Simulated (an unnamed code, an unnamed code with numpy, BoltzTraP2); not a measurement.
# Strain and the band edges of RbO, part 2 of 2

Aim: how do the band edges of RbO move and split under small strains? The cell was relaxed beforehand at this level; its volume lies 9.3 % under that of the starting entry.

unnamed code; DFT LDA, scalar-relativistic, plane waves, PAW.

So far. Step 5 (Strained cell: uniform, -0.5 %): The pressure is 0.59 GPa.

The database entry behind the starting cell has ideal inner coordinates that were not refined, so it need not match the best structure at ambient conditions.

## 9. Strained cell: along y, -0.5 %

The opposite sign, so that central differences cancel the even orders.

The cell differs from the one that the last finished run ended in (a 4.931 → 4.914 Å, b 4.931 → 4.914 Å, c 4.931 → 4.914 Å, β 107.4 → 107.9°, γ 92.3 → 91.9°).

input.yaml

```yaml
crystal:
  lattice:
    - [-2.0309312972, 2.8908970879, 3.4159227646]
    - [2.0309312972, -2.8908970879, 3.4159227646]
    - [2.0309312972, 2.8908970879, -3.4159227646]
  atoms:
    - { symbol: Rb, position: [0.746062808, 0.746062808, 0.0] }
    - { symbol: Rb, position: [0.253937192, 0.253937192, 0.0] }
    - { symbol: O, position: [0.6265324784, 0.0, 0.6265324784] }
    - { symbol: O, position: [0.3734675216, 0.0, 0.3734675216] }
kpoints:
  mp_grid: { grid: [6, 6, 6] }
hamiltonian:
  xc: lda
scf:
  occupations: { method: gaussian, width: 0.01 }
  n_extra_bands: 7
output:
  forces: true
  stress: true
  eigenvalues: true
  eigenstates:
    kpoints: [[-0.122677508, 0.122677508, -0.122677508], [0.0, 0.0, 0.0]]
  write_potential: true
  volumetric_format: npy
relax:
  adjacent_minimum: "off"
  f_tol: 0.002
  max_steps: 30
```

Started as:

```
dft run input.yaml --threads 2 --pin off --max-ram 5120MiB --backend cpu --events-out ev --progress --plain --runs-dir out
```

Numbers of over 12 decimals in the logs are rounded to 6 here.

Output:

```text
[...]
Crystal: 4 atoms, lattice volume = 80.222 Å³
Basis set: ecut = 420 eV, 1585 PW (Γ)
Bands: 22, of which v1, the nominal top of the filled ones, is band 15 counted from 1 (14 counted from 0)
Symmetry: 8 space group operations
[...]
k-points: 46 of 216
[...]
--- Relaxed structure (5 steps of the walk, 5 accepted, 0 SCFs on fresh bases) ---
  F+E_penalty+E_count = -7451.35545475 eV   max|allowed force component| = 2.371e-5 eV/Å
  atoms:
    - { symbol: Rb, position: [0.745789, 0.745789, 0] }
    - { symbol: Rb, position: [0.254211, 0.254211, 0] }
    - { symbol: O, position: [0.627092, 0, 0.627092] }
    - { symbol: O, position: [0.372908, 0, 0.372908] }
[key lines of the parts left out:]
SCF converged after 4 iterations
Free energy (F): -7451.355455 eV
Fermi energy:    7.415893 eV
P = ⅓ Tr σ = 0.2130 GPa (2.130 kbar)
```

Elapsed: 9.9 s, on 2 threads of Arm Neoverse V2, shared host; peak memory 0.36 GiB; 19 s of CPU time.

From the run's Fermi level; bands 1 to 15 are filled. Levels at the listed points:

```
     k1      k2       k3  band 13 (eV)  band 14 (eV)  band 15 (eV)  band 16 (eV)  band 17 (eV)  band 18 (eV)
-0.1227  0.1227  -0.1227         -5.07        -1.589        -1.061        0.8655          2.88         3.703
      0       0        0         -5.11        -1.667       -0.9054        0.9996         2.214         3.254
```

## 10. Strained cell: along z, +0.5 %

A stretch along z gives the potentials and stresses for that axis.

The cell differs from the one that the last finished run ended in (a 4.914 → 4.935 Å, b 4.914 → 4.935 Å, c 4.914 → 4.935 Å, α 131.2 → 131.4°).

Changes to input.yaml since step 9:

```diff
@@ -2,5 +2,5 @@
   lattice:
-    - [-2.0309312972, 2.8908970879, 3.4159227646]
-    - [2.0309312972, -2.8908970879, 3.4159227646]
-    - [2.0309312972, 2.8908970879, -3.4159227646]
+    - [-2.0309312972, 2.9054242089, 3.4330023784]
+    - [2.0309312972, -2.9054242089, 3.4330023784]
+    - [2.0309312972, 2.9054242089, -3.4330023784]
   atoms:
```

Output:

```text
[...]
Crystal: 4 atoms, lattice volume = 81.029 Å³
Basis set: ecut = 420 eV, 1585 PW (Γ)
Bands: 22, of which v1, the nominal top of the filled ones, is band 15 counted from 1 (14 counted from 0)
Symmetry: 8 space group operations
[...]
k-points: 46 of 216
[...]
--- Relaxed structure (5 steps of the walk, 3 accepted, 0 SCFs on fresh bases) ---
  F+E_penalty+E_count = -7451.35551166 eV   max|allowed force component| = 5.871e-5 eV/Å
  atoms:
    - { symbol: Rb, position: [0.745550, 0.745550, 0.0] }
    - { symbol: Rb, position: [0.254450, 0.254450, 0.0] }
    - { symbol: O, position: [0.626590, 0.0, 0.626590] }
    - { symbol: O, position: [0.373410, 0.0, 0.373410] }
[key lines of the parts left out:]
SCF converged after 5 iterations
Free energy (F): -7451.355512 eV
Fermi energy:    7.305821 eV
P = ⅓ Tr σ = -0.1925 GPa (-1.925 kbar)
```

It took 9.8 s on 2 threads; peak memory 0.36 GiB.

From the run's Fermi level; bands 1 to 15 are filled. Levels at the listed points:

```
     k1      k2       k3  band 13 (eV)  band 14 (eV)  band 15 (eV)  band 16 (eV)  band 17 (eV)  band 18 (eV)
-0.1227  0.1227  -0.1227        -5.036        -1.549        -1.047        0.8574         2.881         3.698
      0       0        0        -5.072        -1.623        -0.896        0.9878         2.219         3.264
```

## 11. Strained cell: along z, -0.5 %

The opposite sign, so that central differences cancel the even orders.

The cell differs from the one that the last finished run ended in (a 4.935 → 4.911 Å, b 4.935 → 4.911 Å, c 4.935 → 4.911 Å, α 131.4 → 131.1°, β 107.9 → 107.5°, γ 91.8 → 92.4°).

Changes to input.yaml since step 10:

```diff
@@ -2,5 +2,5 @@
   lattice:
-    - [-2.0309312972, 2.9054242089, 3.4330023784]
-    - [2.0309312972, -2.9054242089, 3.4330023784]
-    - [2.0309312972, 2.9054242089, -3.4330023784]
+    - [-2.0309312972, 2.9054242089, 3.3988431508]
+    - [2.0309312972, -2.9054242089, 3.3988431508]
+    - [2.0309312972, 2.9054242089, -3.3988431508]
   atoms:
```

Output:

```text
[...]
Crystal: 4 atoms, lattice volume = 80.222 Å³
Basis set: ecut = 420 eV, 1577 PW (Γ)
Bands: 22, of which v1, the nominal top of the filled ones, is band 15 counted from 1 (14 counted from 0)
Symmetry: 8 space group operations
[...]
k-points: 46 of 216
[...]
--- Relaxed structure (5 steps of the walk, 3 accepted, 0 SCFs on fresh bases) ---
  F+E_penalty+E_count = -7451.35538805 eV   max|allowed force component| = 5.209e-5 eV/Å
  atoms:
    - { symbol: Rb, position: [0.746552, 0.746552, 0] }
    - { symbol: Rb, position: [0.253448, 0.253448, 0] }
    - { symbol: O, position: [0.626475, 0, 0.626475] }
    - { symbol: O, position: [0.373525, 0, 0.373525] }
[key lines of the parts left out:]
SCF converged after 5 iterations
Free energy (F): -7451.355388 eV
Fermi energy:    7.411782 eV
P = ⅓ Tr σ = 0.2027 GPa (2.027 kbar)
```

Run time: 10 s. Hardware: 2 threads; peak memory 0.36 GiB.

From the run's Fermi level; bands 1 to 15 are filled. Levels at the listed points:

```
     k1      k2       k3  band 13 (eV)  band 14 (eV)  band 15 (eV)  band 16 (eV)  band 17 (eV)  band 18 (eV)
-0.1227  0.1227  -0.1227        -5.067        -1.591        -1.062        0.8635         2.889          3.67
      0       0        0        -5.107         -1.67       -0.9052         1.002         2.187         3.261
```

## 12. Deformation potentials

Levels of different cells share no zero. Differences between bands need none; single edges are taken against the potential at the nuclei.

This step: DFT LDA, scalar-relativistic, plane waves, PAW (unnamed code with numpy post-processing).

This step gave:

* modulus for uniform scaling (Voigt): 37.9 GPa
* conduction volume potential: -1.805 eV, from the electrostatic potential at the nuclei
* valence volume potential: 0.141 eV, from the electrostatic potential at the nuclei
* longitudinal constants: 49.4, 67.4, 65.7 GPa, along x, y and z of the run's Cartesian frame, ions relaxed
* effective acoustic potentials: 1.85, 0.5 eV, electrons and holes, as the scattering model takes them: the volume part, with a shear part where a uniaxial potential or b and d were obtained; below cubic symmetry the r.m.s. over the strain directions that were run, each counted once
* bulk modulus: 36.5 GPa
* volume deformation potential of the gap: -1.947 eV, dE_gap/dlnV
* pressure coefficient of the gap: 57 meV/GPa

Central differences at +-0.005; hydro per unit volume strain; mean over a degenerate set; potential at the nuclei: smooth potential under a Gaussian of 0.2 Å, mean over atoms; neither reference gives absolute potentials. Deformation, by row:

```
strain        band       point  kx (Å⁻¹)  ky (Å⁻¹)  kz (Å⁻¹)  dE/d(strain), from the electrostatic potential at the nuclei (eV)  the same from the deepest semicore band (eV)  lowest branch less the mean (eV)  highest branch less the mean (eV)
 hydro  conduction  Γ-Y_0 0.28         0    -0.265         0                                                             -1.805                                             -                                 -                                  -
 hydro     valence           Γ         0         0         0                                                              0.141                                             -                                 -                                  -
    xx  conduction  Γ-Y_0 0.28         0    -0.265         0                                                              -1.74                                             -                                 -                                  -
    xx     valence           Γ         0         0         0                                                              0.738                                             -                                 -                                  -
    yy  conduction  Γ-Y_0 0.28         0    -0.265         0                                                             -2.347                                             -                                 -                                  -
    yy     valence           Γ         0         0         0                                                             -0.427                                             -                                 -                                  -
    zz  conduction  Γ-Y_0 0.28         0    -0.265         0                                                             -1.335                                             -                                 -                                  -
    zz     valence           Γ         0         0         0                                                              0.195                                             -                                 -                                  -
```

One per cent more volume, by uniform scaling, moves the gap of 1.76 eV by -19 meV.

## 13. Outcome

```json
{
 "modulus for uniform scaling (Voigt)": "37.9 GPa",
 "conduction volume potential": "-1.805 eV, from the electrostatic potential at the nuclei",
 "valence volume potential": "0.141 eV, from the electrostatic potential at the nuclei",
 "longitudinal constants": "49.4, 67.4, 65.7 GPa, along x, y and z of the run's Cartesian frame, ions relaxed",
 "effective acoustic potentials": "1.85, 0.5 eV, electrons and holes, as the scattering model takes them: the volume part, with a shear part where a uniaxial potential or b and d were obtained; below cubic symmetry the r.m.s. over the strain directions that were run, each counted once",
 "bulk modulus": "36.5 GPa",
 "volume deformation potential of the gap": "-1.947 eV, dE_gap/dlnV",
 "pressure coefficient of the gap": "57 meV/GPa"
}
```

In words: The gap changes by -1.95 eV per unit of uniform volume strain, and by 57 meV per GPa of hydrostatic pressure. Uniform shrinking of the cell opens the gap. Differences between bands need no reference. Shifts of a single edge depend on the reference, and the one used here is not absolute. Spin–orbit coupling is left out, which can shift and split bands of the heavier elements. Heavy hole masses rest on level differences of a few meV, which the changing plane-wave count disturbs at this cutoff; they can be off by a quarter. Below cubic symmetry pressure strains the axes unequally, so the pressure coefficient is built from the potentials along the axes and differs from −a/B.

[Launcher and loader lines and one remark on files are left out of these logs.]

[Logs are printed without paths, hosts, clocks, repeated set-up lines and the standing remarks that a program may print on its own settings, such as how far it seeks lower states.]

[Hosts, paths, dates, database ids (printed as entryN), source tags and the programs' standing remarks are cut or masked in the printed files.]
